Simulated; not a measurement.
**The self-interstitial Cu_i (6-fold void) in CuRhO2 (R-3m) at charge −1**

One charge state (−1) of a self-interstitial in CuRhO2 (R-3m), run in a cell of 24 host atoms with 1 Cu put in.

Method: plane-wave PAW DFT, PBEsol; relaxation and single points of a defect supercell at fixed charge in a uniform background.

Report form: the programs' logs are mostly left out.

## Step 1: The starting structure

The cell holds 25 atoms: 7 Cu, 6 Rh and 12 O. Cell: a = 6.143 Å, b = 9.215 Å, c = 5.911 Å, α = 74.9°, β = 74.9°, γ = 60.0°. It derives from CuRhO2 (space group R-3m). Nearest the centre at fractional (0.860, 0.573, 0.839): Cu25 at 0.00 Å, Cu5 at 1.99 Å, Cu21 at 1.99 Å, Cu9 at 1.99 Å, O7 at 2.00 Å, O23 at 2.00 Å, O11 at 2.00 Å, Rh18 at 2.61 Å. The cell carries charge −1.

The host's dielectric constants go in as inputs: (12.56, 12.56, 11.17) for the electrons alone, (14.32, 14.32, 11.77) with the ions, computed on the host (DFPT, PBEsol).

The cell's shortest repeat is 5.9 Å.

## Step 2: Relaxing the atoms, PBEsol

Each atom starts 0.05 Å or so off its site in a random direction. Forces are taken at one point at (¼, ¼, ¼). The cell holds 1 electron more than the neutral one, with a uniform background that keeps it neutral on the whole.

File qm1.relax/input.yaml:

```yaml
crystal:
  lattice:
    - [-3.07171626, 5.32036864, 0.0]
    - [-9.21514879, 0.0, 0.0]
    - [-1.53585813, 0.88672811, 5.63838604]
  atoms:
    - { symbol: Cu, position: [0.0, 0.0, 0.0] }
    - { symbol: Rh, position: [0.25, 0.16666667, 0.5] }
    - { symbol: O, position: [0.0538223, 0.03588153, 0.67706623] }
    - { symbol: O, position: [0.4461777, 0.2974518, 0.32293377] }
    - { symbol: Cu, position: [0.0, 0.33333333, 0.0] }
    - { symbol: Rh, position: [0.25, 0.5, 0.5] }
    - { symbol: O, position: [0.0538223, 0.36921486, 0.67706623] }
    - { symbol: O, position: [0.4461777, 0.63078514, 0.32293377] }
    - { symbol: Cu, position: [0.0, 0.66666667, 0.0] }
    - { symbol: Rh, position: [0.25, 0.83333333, 0.5] }
    - { symbol: O, position: [0.0538223, 0.7025482, 0.67706623] }
    - { symbol: O, position: [0.4461777, 0.96411847, 0.32293377] }
    - { symbol: Cu, position: [0.5, 0.0, 0.0] }
    - { symbol: Rh, position: [0.75, 0.16666667, 0.5] }
    - { symbol: O, position: [0.5538223, 0.03588153, 0.67706623] }
    - { symbol: O, position: [0.9461777, 0.2974518, 0.32293377] }
    - { symbol: Cu, position: [0.5, 0.33333333, 0.0] }
    - { symbol: Rh, position: [0.75, 0.5, 0.5] }
    - { symbol: O, position: [0.5538223, 0.36921486, 0.67706623] }
    - { symbol: O, position: [0.9461777, 0.63078514, 0.32293377] }
    - { symbol: Cu, position: [0.5, 0.66666667, 0.0] }
    - { symbol: Rh, position: [0.75, 0.83333333, 0.5] }
    - { symbol: O, position: [0.5538223, 0.7025482, 0.67706623] }
    - { symbol: O, position: [0.9461777, 0.96411847, 0.32293377] }
    - { symbol: Cu, position: [0.860123, 0.573415, 0.839261] }
  host:
    repeats: [2, 3, 1]
    atoms:
      - { symbol: Cu, position: [0.0, 0.0, 0.0] }
      - { symbol: Rh, position: [0.5, 0.5, 0.5] }
      - { symbol: O, position: [0.10764459, 0.10764459, 0.67706623] }
      - { symbol: O, position: [0.89235541, 0.89235541, 0.32293377] }
total_charge: -1
basis:
  ecutwfc: 420
  xc_grid: 2
hamiltonian:
  xc: pbesol
  pseudopotentials: { kind: paw, paw: { folder: soft_1 }, xc_functional: pbe }
kpoints:
  mp_grid: { grid: [1, 1, 1], shift: [0.25, 0.25, 0.25] }
scf:
  occupations: { method: fixed }
  max_iter: 100
output:
  forces: true
  charged_corrections:
    epsilon: [12.56, 12.56, 11.17]
    static_epsilon: [14.32, 14.32, 11.77]
    defect_position: [0.860123, 0.573415, 0.839261]
relax:
  f_tol: 0.01
  max_steps: 80
  random_displacement: { amplitude: 0.05, seed: 5416 }
checkpoint:
  write: "../qm1.relax.run"
  compress: false
  write_wavefunctions: true
  write_every: 100000
```

Started as:

```sh
dft run input.yaml --threads 8 --pin off --max-ram 15073MiB --backend cpu --events-out ev --progress --plain --runs-dir out
```

Run time: 25 s. Hardware: 8 threads of AMD EPYC 9B45 (Zen 5), shared host; peak memory 0.78 GiB.

Relaxation path (22 of 26):

```tsv
step	energy less that of the first step (eV)	largest force component (eV/Å)
1	0.0000	4.8378
2	-2.5479	1.8306
3	-3.3245	0.7089
5	-3.4786	0.2217
6	-3.4741	0.3695
7	-3.5140	0.1077
8	-3.5332	0.1647
9	-3.5709	0.2058
11	-3.6606	0.4030
12	-3.6955	0.0980
13	-3.6677	0.3220
14	-3.6980	0.2683
15	-3.7124	0.0696
16	-3.7173	0.1799
18	-3.7291	0.1316
19	-3.7312	0.1058
20	-3.7311	0.1354
21	-3.7312	0.1060
22	-3.7312	0.1350
24	-3.7331	0.0367
25	-3.7333	0.0058
26	-3.7333	0.0059
```

Relaxation steps 6, 13, 20, 22 were tried and not accepted.

The atoms that moved most (Å, from the sites as typed, ahead of the random displacement, the mean shift of all atoms taken out):

```tsv
atom	dx	dy	dz	length
Cu25	0.916	-0.328	0.448	1.071
Cu5	0.058	0.851	0.181	0.872
Cu21	-0.116	-0.582	-0.108	0.603
O7	-0.015	0.367	0.188	0.412
O8	-0.065	-0.262	-0.147	0.307
O23	-0.051	-0.127	-0.096	0.167
O16	-0.075	0.077	0.079	0.133
Cu13	0.031	0.114	-0.046	0.127
```

Final coordinates:

```xyz
25
Lattice="-3.0717 5.3204 0.0000 -9.2151 0.0000 0.0000 -1.5359 0.8867 5.6384" Properties=species:S:1:pos:R:3 pbc="T T T"
Cu   -0.0410   -0.0367   -0.0275
Rh   -3.1159    1.8445    2.8349
O    -1.6221    0.9047    3.8098
O    -4.6770    2.7042    1.8132
Cu   -3.0157    0.8526    0.1799
Rh   -6.1839    1.7688    2.7997
O    -4.6246    1.2547    4.0044
O    -7.7463    2.3997    1.6730
Cu   -6.1480   -0.0365   -0.0295
Rh   -9.2576    1.6919    2.7483
O    -7.7129    0.8404    3.7798
O   -10.7355    2.6502    1.7557
Cu   -1.5067    2.7762   -0.0470
Rh   -4.6804    4.4574    2.8133
O    -3.0790    3.6350    3.7813
O    -6.2206    5.3987    1.8988
Cu   -4.7139    2.7040   -0.0208
Rh   -7.7270    4.3955    2.7695
O    -6.2232    3.5324    3.7866
O    -9.2018    5.3121    1.7959
Cu   -7.7969    2.0799   -0.1089
Rh  -10.7642    4.4118    2.7574
O    -9.2681    3.4219    3.7204
O   -12.3474    5.2449    1.7788
Cu   -8.3012    4.9939    5.1791
```

The largest force component ends at 0.0059 eV/Å, within the tolerance of 0.01 eV/Å. The energy fell by 3.73 eV, counted from the randomly displaced start.

Neighbours of Cu25 at the end:

```tsv
atom	distance (Å)
O7	2.061
Cu5	2.266
Cu21	2.302
O23	2.352
Cu17	2.524
Rh18	2.548
O16	2.743
Cu9	2.756
```

## Step 3: Single point on the relaxed structure

The relaxed structure is kept and the sampling changed to a 2×2×2 shifted mesh. This run also reports how far each state near the gap is spread.

The sampling is now a 2×2×2 shifted mesh.

File qm1.point/input.yaml:

```yaml
crystal:
  checkpoint: "../qm1.relax.run"
  host: checkpoint
total_charge: -1
basis:
  ecutwfc: 420
  xc_grid: 2
hamiltonian:
  xc: pbesol
  pseudopotentials: { kind: paw, paw: { folder: soft_1 }, xc_functional: pbe }
kpoints:
  mp_grid: { grid: [2, 2, 2], shift: [0.5, 0.5, 0.5] }
scf:
  occupations: { method: fermi_dirac, width: 0.01 }
  max_iter: 100
output:
  forces: true
  eigenvalues: true
  charged_corrections:
    epsilon: [12.56, 12.56, 11.17]
    static_epsilon: [14.32, 14.32, 11.77]
    defect_position: [0.860123, 0.573415, 0.839261]
  eigenstates: { localisation: true }
  populations: true
  band_densities: [{ bands: [v1, v1] }, { bands: [c1, c1] }]
  write_density: true
  write_potential: true
  volumetric_format: npy
checkpoint:
  read: "../qm1.relax.run"
  write: "../qm1.point.run"
  compress: false
  write_wavefunctions: false
  write_every: 100000
```

Wall time 2.9 s (8 threads); peak memory 1.3 GiB.

Under PBEsol at a 2×2×2 shifted mesh the largest force component on this structure is 0.21 eV/Å, so it isn't at rest in these settings.

From eigenstates.tsv, first k-point; energies on the run's zero. The participation number counts the atoms that a state is spread over, of 25; bands count from 0.

```tsv
spin	band	energy (eV)	occupation	participation	largest share on	share
both	148	13.170	2.00	8.8	Rh18	0.23
both	149	13.230	2.00	7.0	Rh18	0.33
both	150	13.330	2.00	9.1	Rh18	0.25
both	151	13.495	2.00	5.7	Rh18	0.38
both	152	13.595	2.00	10.5	Rh18	0.19
both	153	14.114	2.00	9.8	Rh18	0.26
both	154	14.602	0.00	17.6	Rh18	0.13
both	155	14.833	0.00	18.8	Rh18	0.09
both	156	15.039	0.00	14.6	Rh6	0.17
both	157	15.357	0.00	17.6	Rh22	0.13
both	158	15.406	0.00	14.2	Rh22	0.14
```

Under PBEsol at the first k-point of a 2×2×2 shifted mesh, the highest filled state is spread over 10 of 25 atoms, and the lowest empty one, 0.49 eV above it, is spread over 18 of 25 atoms.

Löwdin populations of the atoms near the centre, and their excess over far atoms of the same element, which can also hold differences between inequivalent host sites (the log counts sites from 0):

```tsv
atom	distance from the centre (Å)	electrons	excess
Cu25	1.07	18.644	0.193
Cu9	1.97	18.458	0.007
O11	2.02	6.709	0.002
O7	2.10	6.780	0.073
O23	2.15	6.718	0.010
Cu21	2.49	18.440	-0.011
Cu5	2.60	18.455	0.005
Rh6	2.62	16.075	-0.004
```

Smooth density of the highest filled band in the bc plane at fractional x = 0.860, through the centre, with atoms of O and Cu within 0.45 Å of it.

Values in Å⁻³, 9 rows by 16 columns, each cell a mean:
```
0.00 0.00 0.00 0.00 0.00 0.01 0.02 0.06 0.01 0.00 0.00 0.00 0.00 0.00 0.00 0.00
0.00 0.00 0.00 0.00 0.00 0.00 0.01 0.02 0.01 0.00 0.00 0.00 0.00 0.00 0.00 0.00
0.00 0.00 0.00 0.00 0.00 0.01 0.02 0.02 0.01 0.00 0.00 0.00 0.00 0.00 0.00 0.00
0.00 0.01 0.01 0.00 0.00 0.01 0.06 0.22 0.06 0.00 0.00 0.00 0.01 0.01 0.00 0.00
0.00 0.01 0.02 0.01 0.00 0.00 0.02 0.14 0.05 0.00 0.00 0.00 0.01 0.02 0.00 0.00
0.00 0.01 0.01 0.01 0.00 0.01 0.01 0.04 0.03 0.01 0.01 0.00 0.01 0.01 0.00 0.01
0.00 0.00 0.00 0.00 0.00 0.00 0.00 0.00 0.00 0.00 0.01 0.00 0.00 0.00 0.00 0.00
0.00 0.00 0.00 0.00 0.00 0.00 0.00 0.00 0.00 0.00 0.00 0.00 0.00 0.00 0.00 0.00
0.00 0.01 0.00 0.00 0.00 0.01 0.01 0.00 0.00 0.00 0.00 0.00 0.00 0.00 0.00 0.00
```
Columns run along b (9.2 Å), rows up along c (5.9 Å). Atoms in or near the plane, at fractional coordinates: O at (0.63, 0.32), O at (0.98, 0.32), Cu at (0.49, 0.92).

Smooth density of the lowest empty band in the bc plane at fractional x = 0.860, through the centre, with atoms of O and Cu within 0.45 Å of it.

Ten steps, logarithmic in the rise over the least value, from '0' (0.00 Å⁻³) to '9' (0.16 Å⁻³), each cell a mean:
```
22221222333453333321111222
11111122233564233322111111
11000111122342233221100111
00000001112222222211000000
00111000123432111100000000
01343100125775200001220000
02576200025997300013652000
02575310014898400014763100
12556742215775411014546522
41345643543675423313456525
63122322552342113321223236
53111111231111111111001024
22111111111222221110000011
11111222222333332211001111
11111222233444333211011121
12222222333444443221111222
```
Columns run along b (9.2 Å), rows up along c (5.9 Å). Atoms in or near the plane, at fractional coordinates: O at (0.63, 0.32), O at (0.98, 0.32), Cu at (0.49, 0.92).

Valence density in the bc plane at fractional x = 0.860, through the centre, with atoms of O and Cu within 0.45 Å of it. It is the smooth field of the valence electrons, not physical close to the nuclei.

Ten steps, logarithmic in the rise over the least value, from '_' (0 e/Å³) to '@' (13 e/Å³), each cell a mean:
```
--====::..______..::++%%@@##--....--====--..______..
..::::..__________::==%%@@%%==......::::::..________
__......__________..::++##**--..__........__________
__........__________..::----::..____..::::..________
__..::::..__________..::::....______..::::::..______
..::------..______..::::::::..____..::------::..____
..--++++++--::....::--==++==::......::==++==--::..__
::==**####++--::::::==**##**==::..::--++####++--::..
----++####**======--==**####==--------++####**==----
**====++**====++**++====++++====++**====++**++====**
##++----------==**++==--------==****++----------==**
**++--........--====--::......--++++++--::....::--++
==--::..______..::::::..______..::----::..______..--
--::::..__________......______....::::::..______..::
====--..__________..::::::......::--==--::..____..::
==++==::..______..::--++++--....::==++++--..____..::
```
Columns run along b (9.2 Å), rows up along c (5.9 Å). Atoms in or near the plane, at fractional coordinates: O at (0.63, 0.32), O at (0.98, 0.32), Cu at (0.49, 0.92).

## Step 4: Single point

The energy is taken again at a 2×2×2 shifted mesh, on the same structure.

qm1.s0/input.yaml, as its differences from qm1.point/input.yaml of step 3:

```diff
@@ -22,11 +22,5 @@
     defect_position: [0.860123, 0.573415, 0.839261]
-  eigenstates: { localisation: true }
-  populations: true
-  band_densities: [{ bands: [v1, v1] }, { bands: [c1, c1] }]
-  write_density: true
-  write_potential: true
-  volumetric_format: npy
+accuracy: low
 checkpoint:
-  read: "../qm1.relax.run"
-  write: "../qm1.point.run"
+  write: "../qm1.s0.run"
   compress: false
```

Wall time 2.9 s (8 threads); peak memory 1.3 GiB.

Under PBEsol at a 2×2×2 shifted mesh the largest force component on this structure is 0.21 eV/Å, so it isn't at rest in these settings. Filled and empty levels lie 0.13 eV apart.

## Step 5: Single point

qm1.s1/input.yaml, as its differences from qm1.s0/input.yaml of step 4:

```diff
@@ -6,3 +6,3 @@
   ecutwfc: 420
-  xc_grid: 2
+  xc_grid: 3
 hamiltonian:
@@ -22,5 +22,4 @@
     defect_position: [0.860123, 0.573415, 0.839261]
-accuracy: low
 checkpoint:
-  write: "../qm1.s0.run"
+  write: "../qm1.s1.run"
   compress: false
```

The job ended after 3.5 s (8 threads; peak memory 1.4 GiB; 21 s of CPU time).

Under PBEsol at a 2×2×2 shifted mesh the largest force component on this structure is 0.21 eV/Å, so it isn't at rest in these settings. Filled and empty levels lie 0.13 eV apart.

## Step 6: Single point

qm1.s4/input.yaml, as its differences from qm1.s1/input.yaml of step 5:

```diff
@@ -6,3 +6,3 @@
   ecutwfc: 420
-  xc_grid: 3
+  xc_grid: 2
 hamiltonian:
@@ -15,2 +15,3 @@
   max_iter: 100
+  convergence: { dr2_threshold: 0.01 }
 output:
@@ -23,3 +24,3 @@
 checkpoint:
-  write: "../qm1.s1.run"
+  write: "../qm1.s4.run"
   compress: false
```

The job ended after 2.7 s (8 threads; peak memory 1.3 GiB).

Under PBEsol at a 2×2×2 shifted mesh the largest force component on this structure is 0.22 eV/Å, so it isn't at rest in these settings. Filled and empty levels lie 0.13 eV apart.

## Step 7: Single point on the relaxed structure

qm1.s5/input.yaml, as its differences from qm1.s4/input.yaml of step 6:

```diff
@@ -15,3 +15,3 @@
   max_iter: 100
-  convergence: { dr2_threshold: 0.01 }
+  convergence: { dr2_threshold: 0.001 }
 output:
@@ -24,3 +24,3 @@
 checkpoint:
-  write: "../qm1.s4.run"
+  write: "../qm1.s5.run"
   compress: false
```

Run time: 2.6 s. Hardware: 8 threads; peak memory 1.3 GiB.

Under PBEsol at a 2×2×2 shifted mesh the largest force component on this structure is 0.21 eV/Å, so it isn't at rest in these settings. Filled and empty levels lie 0.13 eV apart.

## Step 8: A series in density cutoff ratio

qm1.s2/input.yaml, as its differences from qm1.s5/input.yaml of step 7:

```diff
@@ -7,2 +7,3 @@
   xc_grid: 2
+  ecutrho_ratio: 6
 hamiltonian:
@@ -15,3 +16,2 @@
   max_iter: 100
-  convergence: { dr2_threshold: 0.001 }
 output:
@@ -24,3 +24,3 @@
 checkpoint:
-  write: "../qm1.s5.run"
+  write: "../qm1.s2.run"
   compress: false
```

Single points on the same structure, on AMD EPYC 9B45 (Zen 5), shared host:

```tsv
setting	threads	energy less the last (eV)	largest force (eV/Å)	SCF cycles	time	peak memory (GiB)
6	8	-0.0002	0.210	15	6.3 s	1.4
9	8	0.0000	0.210	15	3.1 s	1.5
```

From the caveats of place-levels on the PBEsol run of this state at a 2×2×2 shifted mesh, each cut to its opening words:

- charge −1: it parts from the run at its places by a charge that spreads by about 2.4 Å along one vector (1 Å or more is wide), by its potential at epsilon [12.56, 12.56, [...]
- charge −1: a band-filling correction moves a carrier to the host's band edge, which changes its energy by -0.324 eV
- charge −1: its alignment with the host at atomic sites is doubtful: the mean over the far sites moves by +0.0999 eV from their farther parts to their nearer, more than [...]
- charge −1: the far atoms show a dipole or second moment of the defect's charge, for which the correction takes or leaves out 1.926 eV: further moments aren't read, and [...]

## Step 9: Results

* charge: −1
* total moment: none, the run has no spin polarisation
* energy gained in the first finished relaxation of this state as set up: 3.73 eV, from the start as set up
* largest displacement from the places given at the start: 1.07 Å
* neighbours of Cu25: O 2.06, Cu 2.27, Cu 2.30, O 2.35, Cu 2.52, Rh 2.55 Å
* highest filled state at the first k-point: spread over 10 of 25 atoms
* lowest empty state at the first k-point: 0.49 eV above it, spread over 18 of 25 atoms

What this shows: At charge −1 the cell relaxes by 3.73 eV from its start (a figure that depends in part on that start) in its first finished relaxation; after the last one (PBEsol) atoms stand up to 1.07 Å from the places given at the start; at the first k-point the highest filled state is spread over 10 of 25 atoms and the lowest empty one lies 0.49 eV above it. place-levels (PBEsol) holds charge −1 at 0 μB (lowest) and 2 μB (0.08 eV over the lowest), and puts (0/−1) at 0.74 eV (with band filling) (no change of the lowest state) above the valence top, with a gap of 0.65 eV. The energy fell by 3.733 eV from the randomly displaced start; against the sites as typed, Cu25 ends farthest off, by 1.07 Å, once the mean shift is taken out. Cu25 ends 1.07 Å from where it was put, so the defect's name tells the start alone. Under PBEsol at a 2×2×2 shifted mesh the largest force component on this structure is 0.21 eV/Å, so it isn't at rest in these settings. Against a neutral run at the same places, place-levels reads the difference in charge as wide (2.38 Å where it is widest against the cell, wide from 0.98 Å); the carrier so read can be that of either run. Under PBEsol at a 2×2×2 shifted mesh, the place-levels run that reads this state adds a band-filling term of -0.32 eV, which it does where it finds carriers beyond a band edge of the host. Under PBEsol at a 2×2×2 shifted mesh the largest force component on this structure is 0.22 eV/Å, so it isn't at rest in these settings. Under PBEsol at a 2×2×2 shifted mesh, the place-levels run that reads this state adds a band-filling term of -0.38 eV, which it does where it finds carriers beyond a band edge of the host. Keep in mind: the images are only 5.9 Å apart; PBEsol makes the gap too small and tends to spread out bound carriers; spin–orbit coupling, which can matter with heavy atoms, is left out; force components of up to 0.21 eV/Å remain in a run at the final settings.

[Logs are printed without paths, hosts, clocks, repeated set-up lines and the standing remarks that a program may print on its own settings, such as how far it seeks lower states.]

[Hosts, paths, dates, database ids (printed as entryN), source tags and the programs' standing remarks are cut or masked in the printed files.]

[A defect's name tells the site on which it was built; relaxed atoms can leave that site.]

[For some hosts the program warned that the k-mesh of the response run may be too coarse for force constants and the static dielectric constant; such warnings are not shown here.]
